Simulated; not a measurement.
# Optical response of CdI2

What colour and refractive index does CdI2 have at this level of theory? The cell comes from an older database entry, whose edges can differ from later determinations, mostly by under a per cent.

Method: DFT, PBEsol, plane-wave PAW, default files, scalar-relativistic, independent-particle optical response without local fields.

## 1. The starting structure

It takes space group P-3m1 (No. 164, trigonal). Conventional cell: a = 4.244 Å, b = 4.244 Å, c = 6.859 Å, α = 90.00°, β = 90.00°, γ = 120.00°. Nearest to I lie 3 Cd at 2.99 Å. Cd has 6 I at 2.99 Å nearest. Farther neighbours and most contacts between anions are not listed.

## 2. Ground state and bands

The self-consistent density comes first; it also tells whether there is a gap, which decides the occupations and the need for a Drude term.

This step: DFT, PBEsol, plane-wave PAW, default files, scalar-relativistic, ground state.

input.yaml reads:

```yaml
crystal:
  lattice:
    - [4.244, 0.0, 0.0]
    - [-2.122, 3.6754118137, 0.0]
    - [0.0, 0.0, 6.859]
  atoms:
    - { symbol: I, position: [0.6666666667, 0.3333333333, 0.7508] }
    - { symbol: I, position: [0.3333333333, 0.6666666667, 0.2492] }
    - { symbol: Cd, position: [0.0, 0.0, 0.0] }
kpoints:
  mp_grid: { grid: [7, 7, 4] }
  band_path:
    path:
      - [[0.0, 0.0, 0.0], [0.5, 0.0, 0.0], [0.33333333, 0.33333333, 0.0], [0.0, 0.0, 0.0], [0.0, 0.0, 0.5], [0.5, 0.0, 0.5], [0.33333333, 0.33333333, 0.5], [0.0, 0.0, 0.5]]
      - [[0.5, 0.0, 0.5], [0.5, 0.0, 0.0]]
      - [[0.33333333, 0.33333333, 0.0], [0.33333333, 0.33333333, 0.5]]
    npoints: 5
scf:
  occupations: { method: fermi_dirac, width: 0.05 }
  n_extra_bands: 7
hamiltonian:
  xc: pbesol
  pseudopotentials: { kind: paw }
output:
  forces: true
  stress: true
  populations: true
  write_bands: true
```

Launch:

```console
> dft run input.yaml --threads 4 --pin off --max-ram 8192MiB --backend cpu --events-out ev --progress --plain --runs-dir out
```

Numbers of over 12 decimals in the logs are rounded to 6 here.

The log of the run:

```text
scf.n_extra_bands = 7 over 27 filled bands (N_el = 54.0): the run solves 34 bands
Engine: dft, x86_64-unknown-linux-gnu
Pseudopotentials: kind: paw
Pseudopotential: I, paw, valence charge 17, recommended cutoff 420 eV (normal), I.paw
Pseudopotential: Cd, paw, valence charge 20, recommended cutoff 420 eV (normal), Cd.paw
Functional definition: PBEsol
  exchange = pbesol_x
  correlation = pbesol_c
Crystal: 3 atoms, lattice volume = 106.990 Å³
Basis set: ecut = 420 eV, 2081 PW (Γ), exchange–correlation on 60×60×96 points (8 copies of the dense FFT grid, shifted against one another)
Bands: 34, of which v1, the nominal top of the filled ones, is band 27 counted from 1 (26 counted from 0)
Symmetry: 12 space group operations
Space group: P-3m1 (ITA 164), of the structure as read, at distance tolerance 4.7e-5 Å
k-points: 28 of 196
Non-local potential: I, projectors of the file, l = 0: 2, l = 1: 2, l = 2: 2, l = 3: 2
Non-local potential: Cd, projectors of the file, l = 0: 3, l = 1: 2, l = 2: 2, l = 3: 1
PAW form: soft (Blöchl's): semilocal exchange-correlation on the pseudo side does not see the compensation charge
PAW frozen core: I, regenerated for the run's functional, and the local potential with it (the file was generated under x = pbe(κ = 0.804, μ = 0.219515), c = pbe(β = 0.066725))
PAW frozen core: Cd, regenerated for the run's functional, and the local potential with it (the file was generated under x = pbe(κ = 0.804, μ = 0.219515), c = pbe(β = 0.066725))
PAW one-centre angular grid: I, 590 points (default); XC on 64 Gauss nodes
PAW one-centre angular grid: Cd, 590 points (default); XC on 64 Gauss nodes
Initial density: superposition of atomic densities (neutral atoms: chi_scale 0, normalization atom), corrected by the library's trained network
Initial wavefunctions: pseudopotential atomic-orbital guess
Functional: x = pbesol(κ = 0.804, μ = 0.123457), c = pbesol(β = 0.046)
SCF iter   1: F=—  HF=-23050.327347 eV  |F-HF|=—  |Δ(HF+E_count)|=         —  Δρ=3.15e-3  dr2=1.05e-2  ethr=1.77e-3  ⟨swp⟩=7.7  Hψ=4497  notcnv=0  defer=17
preconditioner: auto → Resta (q_TF=auto, 2.434 Å⁻¹)  ε∞=3.4  [insulator: Δε(μ)=2.321 eV  Ē_g=11.915 eV  σ=0.050 eV  W_gap=1.00  n_scr=22 (ndim 8)  ℏωp=18.3 eV  f_vac=0.132  D(μ)=0.00/eV (n_scr^D=0)  ε∞_Penn≈3.4]
SCF iter   2: F=—  HF=-23050.324222 eV  |F-HF|=—  |Δ(HF+E_count)|=   3.12e-3  Δρ=1.29e-3  dr2=2.44e-3  ethr=1.95e-5  ⟨swp⟩=2.4  Hψ=1847  notcnv=0  defer=36
SCF iter   3: F=—  HF=-23050.323953 eV  |F-HF|=—  |Δ(HF+E_count)|=   2.69e-4  Δρ=3.64e-4  dr2=1.49e-4  ethr=4.53e-6  ⟨swp⟩=2.0  Hψ=1211  notcnv=0  defer=36
SCF iter   4: F=—  HF=-23050.323974 eV  |F-HF|=—  |Δ(HF+E_count)|=   2.06e-5  Δρ=1.54e-4  dr2=2.08e-5  ethr=2.76e-7  ⟨swp⟩=2.0  Hψ=1203  notcnv=0  defer=36
SCF iter   5: F=—  HF=-23050.323989 eV  |F-HF|=—  |Δ(HF+E_count)|=   1.55e-5  Δρ=3.17e-5  dr2=1.46e-6  ethr=3.85e-8  ⟨swp⟩=2.0  Hψ=1213  notcnv=0  defer=36
SCF iter   6: F=—  HF=-23050.323991 eV  |F-HF|=—  |Δ(HF+E_count)|=   1.30e-6  Δρ=9.25e-6  dr2=1.05e-7  ethr=2.70e-9  ⟨swp⟩=2.0  Hψ=1262  notcnv=0  defer=36
SCF iter   7: F=-23050.323991 eV  HF=-23050.323991 eV  |F-HF|=1.07e-9  |Δ(HF+E_count)|=   1.31e-7  Δρ=1.96e-6  dr2=7.11e-9  ethr=1.85e-10  ⟨swp⟩=11.1  Hψ=4443  notcnv=0
SCF 1 converged in 7 iterations: F = -23050.323991 eV  dr2 = 7.11e-9
  greatest PAW one-centre occupation: 1.000 electrons in one spin orbital (limit 2), on the Cd atom at site 2 (counted from 0), in its partial waves of l = 0
NSCF: frozen V_eff on 48 k-points
SCF converged after 7 iterations
Free energy (F): -23050.323991 eV
Harris-Foulkes:  -23050.323991 eV  (|F-HF|=1.07e-9)
Internal energy: -23050.323991 eV  (E = F + TS)
E sigma→0 (E₀):  -23050.323991 eV
Fermi energy:    7.311559 eV
--- Per-component energies (eV) ---
  E_band       = -1261.864100
  E_kinetic    = 882.512364
  E_local      = -8381.766614  (includes V_loc(G=0)·N_el)
  E_nonlocal   = -140.345117
  E_hartree    = 4114.349231
  E_xc         = -428.636775
  E_vxc        = -476.339697  (∫ρ·V_xc dr)
  E_paw        = -13487.619772  (= ΣΔE_a)
  E_vpaw       = -1374.626862  (= ΣTr[D̂ρ^β])
  E_aug_tail   = 0.000072  (compensation charges beyond the density's cutoff)
  E_ewald      = -5609.983623
  E_core_change = 1.166244  (= ΣΔE_core)
  E_smearing   = -0.000000  (= −TS)
  E_closure    = -0.000000  (closes the sum)
  Σ components = -23050.323991   (vs F -23050.323991, Δ=0.00e0)
--- Forces (eV/Å), atoms counted from 1 ---
  atom   1  I     -0.00000000    -0.00000000     0.09514917
  atom   2  I      0.00000000     0.00000000    -0.09514917
  atom   3  Cd     0.00000000    -0.00000000     0.00000000
  max |Σ_I F_I| component: 4.63e-18 eV/Å
--- Stress (GPa, compression-positive) ---
       -0.461195       0.000000      -0.000000
        0.000000      -0.461195       0.000000
       -0.000000       0.000000      -0.281285
  P = ⅓ Tr σ = -0.4012 GPa (-4.012 kbar)
--- Band table (eV; the first three rows and the last of 28) ---
  k-point 0: bands = [... 23 lower, 5.8046, 5.9646, 5.9646, 5.9815, 8.4954, 10.4465, 12.3924, 12.3924, ... 3 higher]
  k-point 1: bands = [... 23 lower, 5.7280, 5.7280, 6.0533, 6.0533, 9.1213, 10.4818, 12.2846, 12.2846, ... 3 higher]
  k-point 2: bands = [... 23 lower, 5.6805, 5.6805, 6.1129, 6.1129, 9.6639, 10.4866, 12.1860, 12.1860, ... 3 higher]
  k-point 27: bands = [... 23 lower, 3.5851, 4.0438, 5.7692, 5.8588, 9.4564, 11.5076, 11.7600, 13.2112, ... 3 higher]
--- Löwdin populations: 3 sites ---
  site symbol       q [e]
     0      I     17.4590
     1      I     17.4590
     2     Cd     18.8312
  spilling = 0.004645 (of n_electrons = 54.000000)
```

Run time: 5.9 s. Hardware: 4 threads of Intel Xeon at 2.50GHz (Skylake/Cascade Lake), shared host; peak memory 0.48 GiB.

The column dr2 measures how far the density is from self-consistency, as an energy; F and HF (Harris–Foulkes) agree once it is small.

This step gave:

```
free energy                  : -23050.3240 eV
Fermi energy                 : 7.312 eV
gap by band count            : 2.341 eV
electrons                    : 54
symmetry operations          : 12
pressure                     : -0.4012 GPa
gap on the k-mesh            : 2.341 eV
volume                       : 107.0 Å³
gap on the path              : 2.317 eV
least direct gap on the path : 2.514 eV
```

There is a gap, 2.32 eV on the path, so no carriers' term is needed. The cell is left with a pressure of -0.4 GPa and forces up to 0.10 eV/Å, as it stands unrelaxed at this level.

The electronic bands at the labelled points (eV, zero at the Fermi level; v1 is the highest filled band, c1 the lowest empty one):

| point | v4 | v3 | v2 | v1 | c1 | c2 | c3 | c4 |
| --- | --- | --- | --- | --- | --- | --- | --- | --- |
| Γ | -1.51 | -1.35 | -1.35 | -1.33 | 1.18 | 3.13 | 5.08 | 5.08 |
| 0.40 of the way | -2.30 | -2.09 | -1.32 | -1.22 | 2.13 | 3.79 | 4.76 | 5.45 |
| M | -3.21 | -2.74 | -1.91 | -1.32 | 1.42 | 3.70 | 4.64 | 5.27 |
| 0.40 of the way | -3.12 | -3.00 | -1.96 | -1.77 | 1.53 | 4.38 | 4.81 | 5.51 |
| K | -3.40 | -3.15 | -2.30 | -2.30 | 1.45 | 5.77 | 5.77 | 6.13 |
| 0.40 of the way | -3.45 | -2.18 | -2.18 | -1.47 | 1.95 | 4.81 | 5.25 | 5.56 |
| Γ | -1.51 | -1.35 | -1.35 | -1.33 | 1.18 | 3.13 | 5.08 | 5.08 |
| 0.40 of the way | -1.56 | -1.56 | -1.28 | -1.28 | 1.63 | 3.16 | 5.00 | 5.00 |
| A | -1.63 | -1.63 | -1.20 | -1.20 | 2.35 | 3.17 | 4.87 | 4.87 |
| 0.40 of the way | -2.30 | -2.01 | -1.96 | -1.39 | 2.10 | 4.15 | 5.18 | 5.51 |
| L | -2.53 | -2.43 | -1.69 | -1.64 | 1.12 | 3.63 | 4.55 | 5.35 |
| 0.40 of the way | -3.08 | -2.74 | -1.62 | -1.52 | 1.55 | 3.92 | 4.99 | 5.07 |
| H | -3.89 | -3.52 | -1.46 | -1.46 | 2.24 | 4.25 | 4.25 | 5.81 |
| 0.60 of the way | -2.42 | -2.30 | -1.79 | -1.56 | 2.15 | 4.39 | 5.20 | 5.31 |
| A | -1.63 | -1.63 | -1.20 | -1.20 | 2.35 | 3.17 | 4.87 | 4.87 |
| jump to L | -2.53 | -2.43 | -1.69 | -1.64 | 1.12 | 3.63 | 4.55 | 5.35 |
| 0.60 of the way | -2.98 | -2.68 | -1.75 | -1.42 | 1.24 | 3.70 | 5.03 | 5.48 |
| M | -3.21 | -2.74 | -1.91 | -1.32 | 1.42 | 3.70 | 4.64 | 5.27 |
| jump to K | -3.40 | -3.15 | -2.30 | -2.30 | 1.45 | 5.77 | 5.77 | 6.13 |
| 0.40 of the way | -3.62 | -3.28 | -1.97 | -1.97 | 1.70 | 5.12 | 5.12 | 6.11 |
| H | -3.89 | -3.52 | -1.46 | -1.46 | 2.24 | 4.25 | 4.25 | 5.81 |

## 3. Spectrum

With the density converged, the vertical transitions are summed over the zone.

This step: DFT, PBEsol, plane-wave PAW, default files, scalar-relativistic, independent-particle optical response without local fields.

input.yaml, the sections that differ from step 2:

```yaml
kpoints:
  mp_grid: { grid: [7, 7, 4] }
scf:
  occupations: { method: fixed }
output:
  optics:
    e_range: [0, 14]
    de: 0.05
    sigma: 0.1
    nscf_kmesh: { grid: [6, 6, 4] }
    bands: { spectra_wanted_up_to: 14 }
# crystal, hamiltonian: as in step 2
```

The log of the run:

```text
[...]
Crystal: 3 atoms, lattice volume = 106.990 Å³
Basis set: ecut = 420 eV, 2081 PW (Γ)
Bands: 33, of which v1, the nominal top of the filled ones, is band 27 counted from 1 (26 counted from 0)
[... 1 set-up line as in the run before ...]
[...]
k-points: 28 of 196
[...]
SCF iter   1: F=—  HF=-23050.327343 eV  |F-HF|=—  |Δ(HF+E_count)|=         —  Δρ=3.15e-3  dr2=1.06e-2  ethr=1.77e-3  ⟨swp⟩=5.1  Hψ=3270  notcnv=0  defer=98
[...]
SCF iter  10: F=-23050.323995 eV  HF=-23050.323995 eV  |F-HF|=3.64e-12  |Δ(HF+E_count)|=  2.18e-11  Δρ=3.06e-8  dr2=1.65e-12  ethr=1.00e-12  ⟨swp⟩=11.2  Hψ=4197  notcnv=0
SCF 1 converged in 10 iterations: F = -23050.323995 eV  dr2 = 1.65e-12
[...]
NSCF: frozen V_eff on 24 k-points
output.optics: what the bands over the 59 summed would add to eps1, eps2 and the energy-loss function is held between a lower and an upper bound (7 Lanczos steps). eps1, eps2 and their loss function (loss_summed_bands) are given on every row as the summed bands alone make them. Along an axis, on a row where the two bounds hold the loss function to about 1 % of the greater of itself and 0.5 % of |1/eps|, its cell (loss_completed) is given, with the completed eps1 and eps2 that it is formed of (a cell that is left empty reads nan in the table and null in the record). The two bounds hold it so along every axis on all 281 rows up to 14.000 eV. [rest of the remark cut]
SCF converged after 10 iterations
Free energy (F): -23050.323995 eV
[...]
Internal energy: -23050.323995 eV  (E = F + TS)
E sigma→0 (E₀):  -23050.323995 eV
Fermi energy:    6.125663 eV
[...]
--- Band table (eV; the first three rows and the last of 28) ---
  k-point 0: bands = [... 23 lower, 5.8046, 5.9646, 5.9646, 5.9816, 8.4954, 10.4465, 12.3924, 12.3924, ... 2 higher]
  k-point 1: bands = [... 23 lower, 5.7280, 5.7280, 6.0533, 6.0533, 9.1213, 10.4818, 12.2846, 12.2846, ... 2 higher]
  k-point 2: bands = [... 23 lower, 5.6805, 5.6805, 6.1130, 6.1130, 9.6639, 10.4866, 12.1860, 12.1860, ... 2 higher]
  k-point 27: bands = [... 23 lower, 3.5851, 4.0438, 5.7692, 5.8588, 9.4563, 11.5076, 11.7600, 13.2112, ... 2 higher]
```

Wall time 85 s (4 threads); peak memory 1.1 GiB; 5.4 min of CPU time.

Numbers from this step:

```
electronic dielectric constant ε∞, mean over x, y and z (by symmetry where fewer were run)                                                          : 6.215
absorption onset, first axis (α over 10⁴ cm⁻¹, or the direct gap if that lies higher)                                                               : 2.579 eV
main peak of Im epsilon, first axis                                                                                                                 : 5.158 eV
photocurrent from vertical transitions in a film 500 nm thick on a perfect mirror (two passes), AM1.5G, no front reflection, all carriers collected : 5.404 mA/cm²
least direct gap on the mesh                                                                                                                        : 2.514 eV
bands summed                                                                                                                                        : 59
spectra valid up to                                                                                                                                 : 21.48 eV
program's estimate of the k-sum error in Im epsilon                                                                                                 : 0.11 %
electrons in the f-sum                                                                                                                              : 24.67
```

The Im ε has structure finer than the step of the table below, so its rows give means over 0.5 eV, whole bins alone (the curve runs from 0 to 14 eV). Peaks (eV: height): E ∥ x or y 3.90: 10.4, 5.15: 10.8, 6.40: 7.44, 7.95: 6.40; E ∥ z 3.40: 5.73, 4.50: 5.23, 5.60: 12.2, 6.70: 9.66, 8.20: 4.94.

The Im ε by photon energy; means over each step:

| photon energy (eV) | E ∥ x or y | E ∥ z |
| --- | --- | --- |
| 2.0 | 0 | 0 |
| 2.5 | 0.244 | 0.419 |
| 3.0 | 1.91 | 3.97 |
| 3.5 | 5.04 | 5.49 |
| 4.0 | 9.33 | 4.20 |
| 4.5 | 6.99 | 4.64 |
| 5.0 | 8.05 | 4.57 |
| 5.5 | 9.73 | 11.3 |
| 6.0 | 6.25 | 8.72 |
| 6.5 | 6.82 | 7.97 |
| 7.0 | 5.20 | 7.65 |
| 7.5 | 5.17 | 4.07 |
| 8.0 | 5.61 | 4.53 |
| 8.5 | 3.41 | 4.08 |
| 9.0 | 2.82 | 3.14 |
| 9.5 | 2.71 | 2.38 |
| 10.0 | 2.03 | 1.97 |
| 10.5 | 1.65 | 1.68 |
| 11.0 | 1.36 | 1.55 |
| 11.5 | 1.18 | 1.25 |
| 12.0 | 1.08 | 0.951 |
| 12.5 | 1.12 | 1.14 |
| 13.0 | 1.01 | 1.02 |
| 13.5 | 1.01 | 1.03 |

Table of Re ε by photon energy:

| photon energy (eV) | E ∥ x or y | E ∥ z |
| --- | --- | --- |
| 0.0 | 6.28 | 6.09 |
| 0.5 | 6.33 | 6.14 |
| 1.0 | 6.50 | 6.31 |
| 1.5 | 6.83 | 6.64 |
| 2.0 | 7.41 | 7.27 |
| 2.5 | 8.75 | 8.97 |
| 3.0 | 10.1 | 9.74 |
| 3.5 | 11.1 | 6.84 |
| 4.0 | 6.46 | 5.55 |
| 4.5 | 3.45 | 6.19 |
| 5.0 | 8.35 | 8.60 |
| 5.5 | 1.54 | 6.39 |
| 6.0 | 0.341 | -0.174 |
| 6.5 | 0.0156 | 2.01 |
| 7.0 | -0.0754 | -2.35 |
| 7.5 | -0.322 | -1.86 |
| 8.0 | -1.32 | -0.285 |
| 8.5 | -2.09 | -1.19 |
| 9.0 | -0.904 | -1.75 |
| 9.5 | -1.50 | -1.68 |
| 10.0 | -1.06 | -0.955 |
| 10.5 | -1.07 | -0.936 |
| 11.0 | -0.669 | -0.598 |
| 11.5 | -0.573 | -0.798 |
| 12.0 | -0.261 | -0.352 |
| 12.5 | -0.194 | -0.113 |
| 13.0 | -0.167 | -0.217 |
| 13.5 | 0.00273 | -0.0509 |
| 14.0 | -0.0559 | -0.0682 |

The loss function −Im 1/ε at q → 0 has structure finer than the step of the table below, so its rows give means over 0.5 eV, whole bins alone (the curve runs from 0 to 14 eV). Peaks (eV: height): E ∥ x or y 13.25: 1.07; E ∥ z 12.15: 1.07, 13.15: 1.07.

The loss function −Im 1/ε at q → 0 by energy loss; means over each step:

| energy loss (eV) | E ∥ x or y | E ∥ z |
| --- | --- | --- |
| 2.0 | 0 | 0 |
| 2.5 | 0.00266 | 0.00416 |
| 3.0 | 0.0174 | 0.0362 |
| 3.5 | 0.0309 | 0.0710 |
| 4.0 | 0.0672 | 0.0809 |
| 4.5 | 0.104 | 0.0758 |
| 5.0 | 0.0707 | 0.0506 |
| 5.5 | 0.0995 | 0.0648 |
| 6.0 | 0.158 | 0.118 |
| 6.5 | 0.145 | 0.121 |
| 7.0 | 0.192 | 0.120 |
| 7.5 | 0.193 | 0.213 |
| 8.0 | 0.167 | 0.221 |
| 8.5 | 0.220 | 0.219 |
| 9.0 | 0.312 | 0.248 |
| 9.5 | 0.291 | 0.303 |
| 10.0 | 0.375 | 0.402 |
| 10.5 | 0.434 | 0.460 |
| 11.0 | 0.584 | 0.548 |
| 11.5 | 0.706 | 0.603 |
| 12.0 | 0.876 | 0.942 |
| 12.5 | 0.871 | 0.871 |
| 13.0 | 0.970 | 0.962 |
| 13.5 | 0.993 | 0.969 |

Refractive index n and extinction k against photon energy:

| photon energy (eV) | n, E ∥ x or y | k, E ∥ x or y | n, E ∥ z | k, E ∥ z |
| --- | --- | --- | --- | --- |
| 0 | 2.51 | 0 | 2.47 | 0 |
| 1 | 2.55 | 0 | 2.51 | 0 |
| 2 | 2.72 | 0 | 2.70 | 0 |
| 3 | 3.19 | 0.290 | 3.19 | 0.650 |
| 4 | 2.99 | 1.56 | 2.50 | 0.830 |
| 5 | 3.17 | 1.30 | 2.99 | 0.606 |
| 6 | 1.74 | 1.63 | 2.06 | 2.10 |
| 7 | 1.56 | 1.58 | 1.72 | 2.30 |
| 8 | 1.59 | 1.96 | 1.52 | 1.61 |
| 9 | 0.988 | 1.37 | 0.948 | 1.63 |
| 10 | 0.775 | 1.29 | 0.790 | 1.26 |
| 11 | 0.649 | 1.04 | 0.730 | 1.06 |
| 12 | 0.646 | 0.824 | 0.577 | 0.827 |
| 13 | 0.658 | 0.775 | 0.631 | 0.784 |
| 14 | 0.724 | 0.762 | 0.669 | 0.718 |

Values under 1 per cm are given as 1. The absorption coefficient by photon energy:

| photon energy (eV) | E ∥ x or y (1/cm) | E ∥ z (1/cm) |
| --- | --- | --- |
| 0.000 | 1 | 1 |
| 0.500 | 1 | 1 |
| 1.000 | 1 | 1 |
| 1.500 | 1 | 1 |
| 2.000 | 1 | 1 |
| 2.500 | 1916 | 7174 |
| 3.000 | 88101 | 2.0e5 |
| 3.500 | 2.3e5 | 3.6e5 |
| 4.000 | 6.3e5 | 3.4e5 |
| 4.500 | 7.1e5 | 4.5e5 |
| 5.000 | 6.6e5 | 3.1e5 |
| 5.500 | 1.1e6 | 1.1e6 |
| 6.000 | 9.9e5 | 1.3e6 |
| 6.500 | 1.2e6 | 1.1e6 |
| 7.000 | 1.1e6 | 1.6e6 |
| 7.500 | 1.3e6 | 1.4e6 |
| 8.000 | 1.6e6 | 1.3e6 |
| 8.500 | 1.5e6 | 1.4e6 |
| 9.000 | 1.3e6 | 1.5e6 |
| 9.500 | 1.5e6 | 1.5e6 |
| 10.000 | 1.3e6 | 1.3e6 |
| 10.500 | 1.3e6 | 1.3e6 |
| 11.000 | 1.2e6 | 1.2e6 |
| 11.500 | 1.1e6 | 1.2e6 |
| 12.000 | 1.0e6 | 1.0e6 |
| 12.500 | 1.0e6 | 1.0e6 |
| 13.000 | 1.0e6 | 1.0e6 |
| 13.500 | 9.8e5 | 1.0e6 |
| 14.000 | 1.1e6 | 1.0e6 |

Optical constants at common wavelengths, from n + ik = √ε:

| wavelength (nm) | n xy | k xy | R (%) xy | 1/α xy | n z | k z | R (%) z | 1/α z |
| --- | --- | --- | --- | --- | --- | --- | --- | --- |
| 1550 | 2.53 | 0.000 | 18.8 | over 1 mm | 2.50 | 0.000 | 18.3 | over 1 mm |
| 1064 | 2.57 | 0.000 | 19.3 | over 1 mm | 2.53 | 0.000 | 18.8 | over 1 mm |
| 633 | 2.71 | 0.000 | 21.3 | over 1 mm | 2.68 | 0.000 | 20.9 | over 1 mm |
| 532 | 2.85 | 0.000 | 23.1 | over 1 mm | 2.85 | 0.000 | 23.1 | 107 µm |
| 365 | 3.37 | 0.633 | 30.9 | 46 nm | 2.91 | 0.984 | 28.4 | 30 nm |
| 308 | 2.95 | 1.541 | 34.4 | 16 nm | 2.50 | 0.807 | 22.5 | 30 nm |
| 248 | 3.17 | 1.300 | 33.5 | 15 nm | 2.99 | 0.606 | 26.6 | 33 nm |

Rows near the edge hang on the gap, which this functional as a rule makes too small, and phonon-assisted absorption is left out.

Through 1 µm of it, D65 light comes out yellow (x = 0.427, y = 0.510; 60 % transmitted). A larger true gap would move the edge to shorter wavelengths and change the colour.

At 1064 nm the birefringence n(z) − n(x) is -0.037: the crystal is uniaxial negative at this level.

The f-sum over the summed bands holds 24.7 of the cell's 54 electrons outside the frozen cores, 32 of which lie in bands more than 12 eV below the Fermi level, whose transitions come at higher energies. Up to 14 eV the strength has a mean oscillator energy of 6.2 eV, close to the main peak.

## 4. Summary of results

* gap on the path: 2.32 eV
* least direct gap on the path: 2.51 eV
* electronic dielectric constant ε∞, mean over x, y and z (by symmetry where fewer were run) (independent particles): 6.21
* absorption onset, first axis (α over 10⁴ cm⁻¹, or the direct gap if that lies higher): 2.58 eV
* main peak of Im epsilon, first axis: 5.16 eV
* photocurrent from vertical transitions in a film 500 nm thick on a perfect mirror (two passes), AM1.5G, no front reflection, all carriers collected: 5.40 mA/cm²

At this level (PBEsol, independent particles) CdI2 has a mean ε∞ = 6.21 and n = 2.53 at 1550 nm (E ∥ x); absorption sets in near 2.6 eV, and Im ε peaks at 5.2 eV (E ∥ x). The gap is indirect (2.32 eV), so absorption without phonons can begin only at the direct gap of 2.51 eV. The absorption coefficient passes 10⁴ cm⁻¹ at 2.58 eV, inside the visible range. Distinct maxima of Im ε, read by a parabola through the highest points, lie at 3.88 eV (10), 5.16 eV (11), 6.40 eV (7.4) and 7.95 eV (6.4) for E ∥ x or y. The static values by axis are 6.28 (xy), 6.09 (z). The f-sum over the summed bands holds 24.7 of the cell's 54 electrons outside the frozen cores, 32 of which lie in bands more than 12 eV below the Fermi level, whose transitions come at higher energies. Up to 14 eV the strength has a mean oscillator energy of 6.2 eV, close to the main peak. Through 1 µm of it, D65 light comes out yellow (x = 0.427, y = 0.510; 60 % transmitted). A larger true gap would move the edge to shorter wavelengths and change the colour. At 1064 nm the birefringence n(z) − n(x) is -0.037: the crystal is uniaxial negative at this level. Excitons and phonon-assisted transitions are missing, and so are local fields; PBEsol gaps are as a rule too small, which pulls the onset down and ε∞ up. In the base run ε includes the program's bounded estimate of what the bands above those summed add. Spin-orbit coupling is left out although heavy atoms are present.

[Logs are printed without paths, hosts, clocks, repeated set-up lines and the standing remarks that a program may print on its own settings, such as how far it seeks lower states.]

[Hosts, paths, dates, database ids (printed as entryN), source tags and the programs' standing remarks are cut or masked in the printed files.]
